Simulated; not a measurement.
## Magnetic state of GdNi2 from several starts

A self-consistent run ends on one state, which hangs on the start. Several orders of GdNi2 are therefore started and their energies compared.

Method: PBE with U = 6 eV on Gd f; plane-wave spin-polarised DFT, collinear, default PAW files, self-consistent single point.

Report form: the programs' logs are mostly left out.

## (1) The starting structure

It takes space group Fd-3m (No. 227, cubic). Conventional cell: a = 7.146 Å, b = 7.146 Å, c = 7.146 Å, α = 90.00°, β = 90.00°, γ = 90.00°. Nearest to Gd lie 12 Ni at 2.96 Å and 4 Gd at 3.09 Å. Nearest to Ni lie 6 Ni at 2.53 Å and 6 Gd at 2.96 Å. Farther neighbours are not listed.

Coordinates:

```cif
data_structure
_symmetry_space_group_name_H-M 'Fd-3m:1'
_symmetry_Int_Tables_number 227
_cell_length_a 7.1462
_cell_length_b 7.1462
_cell_length_c 7.1462
_cell_angle_alpha 90.000
_cell_angle_beta 90.000
_cell_angle_gamma 90.000
_cell_volume 364.94
loop_
_atom_site_label
_atom_site_type_symbol
_atom_site_symmetry_multiplicity
_atom_site_Wyckoff_symbol
_atom_site_fract_x
_atom_site_fract_y
_atom_site_fract_z
_atom_site_occupancy
Gd1 Gd 8 b 0.00000 0.00000 0.50000 1
Ni1 Ni 16 c 0.12500 0.12500 0.12500 1
```

## (2) Order 1, typed as ferro ++++++

The density is converged from the given moments; the state reached depends on that start.

All moments start parallel, the simplest order.

The input, input.yaml:

```yaml
crystal:
  lattice:
    - [0.0, 3.5730754009, 3.5730754009]
    - [3.5730754009, 0.0, 3.5730754009]
    - [3.5730754009, 3.5730754009, 0.0]
  atoms:
    - { symbol: Gd, position: [0.0, 0.0, 0.0], spin: 7.0 }
    - { symbol: Gd, position: [0.25, 0.25, 0.25], spin: 7.0 }
    - { symbol: Ni, position: [0.625, 0.625, 0.625], spin: 1.0 }
    - { symbol: Ni, position: [0.125, 0.625, 0.625], spin: 1.0 }
    - { symbol: Ni, position: [0.625, 0.125, 0.625], spin: 1.0 }
    - { symbol: Ni, position: [0.625, 0.625, 0.125], spin: 1.0 }
magnetization:
  spin_polarized: true
kpoints:
  mp_grid: { grid: [8, 8, 8] }
hamiltonian:
  xc: pbe
  hubbard: { sites: [{ species: Gd, l: f, u_eff: 6.0 }] }
scf:
  occupations: { method: fermi_dirac, width: 0.1 }
  lower_state_search: "off"
checkpoint:
  write: ground.run
  compress: false
  write_wavefunctions: false
  write_every: 100000
output:
  write_density: true
  write_potential: true
  elf: true
  volumetric_format: npy
```

On the command line:

```console
$ dft run input.yaml --threads 4 --pin off --max-ram 8192MiB --backend cpu --events-out ev --progress --plain --runs-dir out
```

Elapsed: 12 s, on 4 threads of Arm Neoverse V2, shared host; peak memory 0.72 GiB.

Site moment by atom:

| atom | site moment (μB) |
| --- | --- |
| Gd1 | 7.12 |
| Gd2 | 7.12 |
| Ni3 | -0.12 |
| Ni4 | -0.12 |
| Ni5 | -0.12 |
| Ni6 | -0.12 |

The run ends ferromagnetic, with moments up to 7.12 μB; some typed moments fell under 0.15 μB.

Spin density in the ac plane of a cell with a along [110], b along [-110] and c along [001] of the cube at fractional y = 0.000, with atoms of Gd and Ni within 0.2 Å of it.

Values in units of 1e0 e/Å³, 10 rows by 16 columns, each cell a mean:
```
 0.0  0.0  0.0  0.0  0.0  0.0  0.0  0.0  0.0  0.0  0.0  0.0  0.0  0.0  0.0  0.0
 0.0  0.0  0.1  1.4  2.2  0.2  0.0  0.0  0.0  0.0  0.1  1.4  2.2  0.2  0.0  0.0
 0.0  0.0  0.2  5.8  8.6  0.6  0.0  0.0  0.0  0.0  0.2  5.8  8.6  0.6  0.0  0.0
 0.2  0.0  0.0  0.6  0.9  0.1  0.0  0.2  0.2  0.0  0.0  0.6  0.9  0.1  0.0  0.2
 6.9  0.5  0.0  0.0  0.0  0.0  0.1  4.5  6.9  0.5  0.0  0.0  0.0  0.0  0.1  4.5
 4.5  0.3  0.0  0.0  0.0  0.0  0.1  3.0  4.5  0.3  0.0  0.0  0.0  0.0  0.1  3.0
 0.1  0.0  0.0  0.0  0.0  0.0  0.0  0.1  0.1  0.0  0.0  0.0  0.0  0.0  0.0  0.1
 0.0  0.0  0.0  0.0  0.0  0.0  0.0  0.0  0.0  0.0  0.0  0.0  0.0  0.0  0.0  0.0
 0.0 -0.1 -0.2  0.0  0.0 -0.1 -0.2  0.0  0.0 -0.1 -0.2  0.0  0.0 -0.1 -0.2  0.0
 0.0  0.0  0.0  0.0  0.0  0.0  0.0  0.0  0.0  0.0  0.0  0.0  0.0  0.0  0.0  0.0
```
Columns run along a (10.1 Å), rows up along c (7.1 Å), edges of the conventional cell, whose origin can differ from the input's. Atoms in or near the plane, at fractional coordinates: Gd at (0.00, 0.50), Gd at (0.50, 0.50), Gd at (0.25, 0.75), Gd at (0.75, 0.75), Ni at (0.13, 0.13), Ni at (0.62, 0.13), Ni at (0.38, 0.13), Ni at (0.88, 0.13).

Valence density in the ac plane of a cell with a along [110], b along [-110] and c along [001] of the cube at fractional y = 0.000, with atoms of Gd and Ni within 0.2 Å of it. It is the smooth field of the valence electrons, not physical close to the nuclei.

Ten steps, logarithmic in the rise over the least value, from '0' (0 e/Å³) to '9' (44 e/Å³), each cell a mean:
```
0000000000000000000000000000
0000001100000000000011000000
0000023321000000000233210000
0000146652000000001466520000
0000256763000000002567630000
0000146652000000001466520000
1100023431000111000234310001
4310001100002443100011000024
6530000000014665300000000146
7630000000025676300000000256
6420000000013564200000000135
3200000000001332000000000013
0000000000000000000000000000
0000000000000000000000000000
0023310002331000233100023310
0258730025873002587300258730
0279941027994102799410279941
0157630015763001576300157630
0012210001321000122100013210
```
Columns run along a (10.1 Å), rows up along c (7.1 Å), edges of the conventional cell, whose origin can differ from the input's. Atoms in or near the plane, at fractional coordinates: Gd at (0.00, 0.50), Gd at (0.50, 0.50), Gd at (0.25, 0.75), Gd at (0.75, 0.75), Ni at (0.13, 0.13), Ni at (0.62, 0.13), Ni at (0.38, 0.13), Ni at (0.88, 0.13).

ELF in the ac plane of a cell with a along [110], b along [-110] and c along [001] of the cube at fractional y = 0.000, with atoms of Gd and Ni within 0.2 Å of it. It is the smooth field of the valence electrons, not physical close to the nuclei.

Values, 10 rows by 16 columns, each cell a mean:
```
0.31 0.30 0.23 0.21 0.23 0.21 0.29 0.31 0.31 0.30 0.23 0.21 0.23 0.21 0.29 0.31
0.32 0.30 0.26 0.66 0.70 0.37 0.25 0.32 0.32 0.30 0.26 0.66 0.70 0.37 0.25 0.32
0.28 0.21 0.42 0.70 0.61 0.59 0.19 0.28 0.28 0.21 0.42 0.70 0.61 0.59 0.19 0.28
0.45 0.20 0.19 0.57 0.62 0.28 0.13 0.40 0.45 0.20 0.19 0.57 0.62 0.28 0.13 0.40
0.65 0.56 0.15 0.23 0.23 0.17 0.39 0.74 0.65 0.56 0.15 0.23 0.23 0.17 0.39 0.74
0.73 0.46 0.23 0.34 0.33 0.28 0.33 0.71 0.73 0.46 0.23 0.34 0.33 0.28 0.33 0.71
0.31 0.20 0.31 0.31 0.30 0.32 0.22 0.28 0.31 0.20 0.31 0.31 0.30 0.32 0.22 0.28
0.27 0.23 0.24 0.26 0.28 0.22 0.24 0.25 0.27 0.23 0.24 0.26 0.28 0.22 0.24 0.25
0.23 0.40 0.49 0.22 0.23 0.40 0.49 0.23 0.23 0.40 0.49 0.22 0.23 0.40 0.49 0.23
0.26 0.25 0.29 0.24 0.27 0.27 0.28 0.23 0.26 0.25 0.29 0.24 0.27 0.27 0.28 0.23
```
Columns run along a (10.1 Å), rows up along c (7.1 Å), edges of the conventional cell, whose origin can differ from the input's. Atoms in or near the plane, at fractional coordinates: Gd at (0.00, 0.50), Gd at (0.50, 0.50), Gd at (0.25, 0.75), Gd at (0.75, 0.75), Ni at (0.13, 0.13), Ni at (0.62, 0.13), Ni at (0.38, 0.13), Ni at (0.88, 0.13).

## (3) Order 2, typed as antiferro +−++−−

Now an order with opposed moments, at the same cutoff and smearing.

input.yaml, the sections that differ from step 2:

```yaml
crystal:
  lattice:
    - [0.0, 3.5730754009, 3.5730754009]
    - [3.5730754009, 0.0, 3.5730754009]
    - [3.5730754009, 3.5730754009, 0.0]
  atoms:
    - { symbol: Gd, position: [0.0, 0.0, 0.0], spin: 7.0 }
    - { symbol: Gd, position: [0.25, 0.25, 0.25], spin: -7.0 }
    - { symbol: Ni, position: [0.625, 0.625, 0.625], spin: 1.0 }
    - { symbol: Ni, position: [0.125, 0.625, 0.625], spin: 1.0 }
    - { symbol: Ni, position: [0.625, 0.125, 0.625], spin: -1.0 }
    - { symbol: Ni, position: [0.625, 0.625, 0.125], spin: -1.0 }
# magnetization, kpoints, hamiltonian, scf, checkpoint: as in step 2
# output: removed
```

Run time: 59 s. Hardware: 4 threads; peak memory 1.4 GiB.

Site moment by atom:

| atom | site moment (μB) |
| --- | --- |
| Gd1 | 7.06 |
| Gd2 | -7.06 |
| Ni3 | 0.00 |
| Ni4 | 0.00 |
| Ni5 | 0.00 |
| Ni6 | 0.00 |

The run ends antiferromagnetic, with moments up to 7.06 μB; some typed moments fell under 0.15 μB, 4.30 meV an atom above the first run in free energy.

## (4) Start 3: antiferro q=(0,0,1/2) +−+−+−+−−++−

Wavevectors q are in fractions of the reciprocal vectors of the first cell as typed.

This order needs a doubled cell of 12 atoms.

input.yaml, the sections that differ from step 3:

```yaml
crystal:
  lattice:
    - [0.0, 3.5730754009, 3.5730754009]
    - [3.5730754009, 0.0, 3.5730754009]
    - [7.1461508018, 7.1461508018, 0.0]
  atoms:
    - { symbol: Gd, position: [0.0, 0.0, 0.0], spin: 7.0 }
    - { symbol: Gd, position: [0.0, 0.0, 0.5], spin: -7.0 }
    - { symbol: Gd, position: [0.25, 0.25, 0.125], spin: 7.0 }
    - { symbol: Gd, position: [0.25, 0.25, 0.625], spin: -7.0 }
    - { symbol: Ni, position: [0.625, 0.625, 0.3125], spin: 1.0 }
    - { symbol: Ni, position: [0.625, 0.625, 0.8125], spin: -1.0 }
    - { symbol: Ni, position: [0.125, 0.625, 0.3125], spin: 1.0 }
    - { symbol: Ni, position: [0.125, 0.625, 0.8125], spin: -1.0 }
    - { symbol: Ni, position: [0.625, 0.125, 0.3125], spin: -1.0 }
    - { symbol: Ni, position: [0.625, 0.125, 0.8125], spin: 1.0 }
    - { symbol: Ni, position: [0.625, 0.625, 0.0625], spin: 1.0 }
    - { symbol: Ni, position: [0.625, 0.625, 0.5625], spin: -1.0 }
kpoints:
  mp_grid: { grid: [8, 8, 4] }
# magnetization, hamiltonian, scf, checkpoint: as in step 3
```

The job ended after 2.4 min (4 threads; peak memory 3.2 GiB; 9.5 min of CPU time).

Site moment by atom:

| atom | site moment (μB) |
| --- | --- |
| Gd1 | 7.08 |
| Gd2 | -7.08 |
| Gd3 | 7.08 |
| Gd4 | -7.08 |
| Ni5 | 0.00 |
| Ni6 | 0.00 |
| Ni7 | 0.00 |
| Ni8 | 0.00 |
| Ni9 | 0.00 |
| Ni10 | 0.00 |
| Ni11 | -0.07 |
| Ni12 | 0.07 |

The run ends antiferromagnetic, with moments up to 7.08 μB; some typed moments fell under 0.15 μB, 2.93 meV an atom above the first run in free energy.

## (5) Start 4: antiferro q=(1/2,1/2,1/2) +−+−+−+−+−+−

A self-consistent run from these starting moments shows which magnetic state they lead to.

This order needs a doubled cell of 12 atoms.

This run holds the same structure in another cell (a 5.053 → 10.106 Å, b 5.053 → 8.752 Å, c 10.106 → 8.752 Å, α 60.0 → 33.6°, β 60.0 → 30.0°, γ 60.0 → 30.0°).

input.yaml, the sections that differ from step 4:

```yaml
crystal:
  lattice:
    - [0.0, 7.1461508018, 7.1461508018]
    - [3.5730754009, 3.5730754009, 7.1461508018]
    - [3.5730754009, 7.1461508018, 3.5730754009]
  atoms:
    - { symbol: Gd, position: [0.0, 0.0, 0.0], spin: 7.0 }
    - { symbol: Gd, position: [0.5, 0.0, 0.0], spin: -7.0 }
    - { symbol: Gd, position: [0.875, 0.25, 0.25], spin: 7.0 }
    - { symbol: Gd, position: [0.375, 0.25, 0.25], spin: -7.0 }
    - { symbol: Ni, position: [0.6875, 0.625, 0.625], spin: 1.0 }
    - { symbol: Ni, position: [0.1875, 0.625, 0.625], spin: -1.0 }
    - { symbol: Ni, position: [0.4375, 0.625, 0.625], spin: 1.0 }
    - { symbol: Ni, position: [0.9375, 0.625, 0.625], spin: -1.0 }
    - { symbol: Ni, position: [0.9375, 0.125, 0.625], spin: 1.0 }
    - { symbol: Ni, position: [0.4375, 0.125, 0.625], spin: -1.0 }
    - { symbol: Ni, position: [0.9375, 0.625, 0.125], spin: 1.0 }
    - { symbol: Ni, position: [0.4375, 0.625, 0.125], spin: -1.0 }
kpoints:
  mp_grid: { grid: [4, 8, 8] }
# magnetization, hamiltonian, scf, checkpoint: as in step 4
```

The job ended after 52 s (4 threads; peak memory 1.9 GiB).

The run ends antiferromagnetic, with moments up to 7.08 μB; some typed moments fell under 0.15 μB, 2.08 meV an atom above the first run in free energy.

## (6) Run 5 (antiferro q=(1/2,1/2,1/2) +−+−+−−+−+−+)

The cell is doubled to 12 atoms to hold this order.

input.yaml, the sections that differ from step 5:

```yaml
crystal:
  lattice:
    - [0.0, 7.1461508018, 7.1461508018]
    - [3.5730754009, 3.5730754009, 7.1461508018]
    - [3.5730754009, 7.1461508018, 3.5730754009]
  atoms:
    - { symbol: Gd, position: [0.0, 0.0, 0.0], spin: 7.0 }
    - { symbol: Gd, position: [0.5, 0.0, 0.0], spin: -7.0 }
    - { symbol: Gd, position: [0.875, 0.25, 0.25], spin: 7.0 }
    - { symbol: Gd, position: [0.375, 0.25, 0.25], spin: -7.0 }
    - { symbol: Ni, position: [0.6875, 0.625, 0.625], spin: 1.0 }
    - { symbol: Ni, position: [0.1875, 0.625, 0.625], spin: -1.0 }
    - { symbol: Ni, position: [0.4375, 0.625, 0.625], spin: -1.0 }
    - { symbol: Ni, position: [0.9375, 0.625, 0.625], spin: 1.0 }
    - { symbol: Ni, position: [0.9375, 0.125, 0.625], spin: -1.0 }
    - { symbol: Ni, position: [0.4375, 0.125, 0.625], spin: 1.0 }
    - { symbol: Ni, position: [0.9375, 0.625, 0.125], spin: -1.0 }
    - { symbol: Ni, position: [0.4375, 0.625, 0.125], spin: 1.0 }
# magnetization, kpoints, hamiltonian, scf, checkpoint: as in step 5
```

Wall time 54 s (4 threads); peak memory 1.9 GiB.

The run ends antiferromagnetic, with moments up to 7.08 μB; some typed moments fell under 0.15 μB, 2.08 meV an atom above the first run in free energy.

## (7) Run 6 (antiferro q=(0,1/2,1/2) +−+−+−−++−+−)

This order needs a doubled cell of 12 atoms.

This run holds the same structure in another cell (a 10.106 → 5.053 Å, b 8.752 → 10.106 Å, α 33.6 → 30.0°, β 30.0 → 54.7°, γ 30.0 → 60.0°).

input.yaml, the sections that differ from step 6:

```yaml
crystal:
  lattice:
    - [0.0, 3.5730754009, 3.5730754009]
    - [7.1461508018, 0.0, 7.1461508018]
    - [7.1461508018, 3.5730754009, 3.5730754009]
  atoms:
    - { symbol: Gd, position: [0.0, 0.0, 0.0], spin: 7.0 }
    - { symbol: Gd, position: [0.0, 0.5, 0.0], spin: -7.0 }
    - { symbol: Gd, position: [0.25, 0.0, 0.25], spin: 7.0 }
    - { symbol: Gd, position: [0.25, 0.5, 0.25], spin: -7.0 }
    - { symbol: Ni, position: [0.625, 0.0, 0.625], spin: 1.0 }
    - { symbol: Ni, position: [0.625, 0.5, 0.625], spin: -1.0 }
    - { symbol: Ni, position: [0.125, 0.0, 0.625], spin: -1.0 }
    - { symbol: Ni, position: [0.125, 0.5, 0.625], spin: 1.0 }
    - { symbol: Ni, position: [0.625, 0.75, 0.625], spin: 1.0 }
    - { symbol: Ni, position: [0.625, 0.25, 0.625], spin: -1.0 }
    - { symbol: Ni, position: [0.625, 0.25, 0.125], spin: 1.0 }
    - { symbol: Ni, position: [0.625, 0.75, 0.125], spin: -1.0 }
kpoints:
  mp_grid: { grid: [8, 4, 8] }
# magnetization, hamiltonian, scf, checkpoint: as in step 6
```

Wall time 2.6 min (4 threads); peak memory 3.4 GiB; 10 min of CPU time.

The run ends antiferromagnetic, with moments up to 7.08 μB; some typed moments fell under 0.15 μB, 3.16 meV an atom above the first run in free energy.

## (8) Ranking

Lowest of the starts tried; no proof of the ground state; magnetic atoms are those with over 0.25 μB in the lowest state with moments; «order kept» is no where a typed moment turned over or fell under 0.15 μB. Ranking, by row:

| typed order | final state | order kept | energy over the lowest (meV an atom) | energy (meV a magnetic atom) | largest moment (μB) | net moment (μB a cell) | atoms |
| --- | --- | --- | --- | --- | --- | --- | --- |
| ferro ++++++ | ferromagnetic | no | 0 | 0 | 7.115 | 14.18 | 6 |
| antiferro q=(1/2,1/2,1/2) +-+-+--+-+-+ | antiferromagnetic | no | 2.082 | 6.247 | 7.083 | 0 | 12 |
| antiferro q=(1/2,1/2,1/2) +-+-+-+-+-+- | antiferromagnetic | no | 2.082 | 6.247 | 7.083 | 0 | 12 |
| antiferro q=(0,0,1/2) +-+-+-+--++- | antiferromagnetic | no | 2.934 | 8.801 | 7.081 | 0 | 12 |
| antiferro q=(0,1/2,1/2) +-+-+--++-+- | antiferromagnetic | no | 3.16 | 9.48 | 7.076 | 0 | 12 |
| antiferro +-++-- | antiferromagnetic | no | 4.298 | 12.89 | 7.064 | 0 | 6 |

## (9) Summary of results

```yaml
lowest_state_found: ferromagnetic (typed ferro ++++++)
largest_site_moment_in_that_state: 7.12 μB
net_moment_a_cell_in_that_state: 14.2 μB
next_state: antiferromagnetic, 6.25 meV a magnetic atom higher
```

In words: Of the runs that finished, the ferromagnetic state from the start «ferro ++++++» lies lowest, with moments up to 7.12 μB, 6.2 meV a magnetic atom below the next, an antiferromagnetic state.

To bear in mind: Only free energies at a smearing of 0.1 eV are compared; with states at the Fermi level the differences shift at zero width. Only 5 distinct collinear end states were compared; further patterns, canted and longer-period orders are not in the ranking. The cell is a computed entry of a database, at its computed volume; whether it is the phase that this substance takes at low temperature was not checked, so the results belong to this structure alone. The program's own search for lower states was off in the run that this rests on. The 4f shell is half filled, so it carries no orbital moment to first order.

[Logs and program files are shortened in this print: banners, set-up blocks, solver, clock and traceback lines can be left out without a mark of their own.]

[Logs are printed without paths, hosts, clocks, repeated set-up lines and the standing remarks that a program may print on its own settings, such as how far it seeks lower states.]

[Hosts, paths, dates, database ids (printed as entryN), source tags and the programs' standing remarks are cut or masked in the printed files.]

[Where a cell is said to come from a database of computed structures, the database is the Materials Project.]
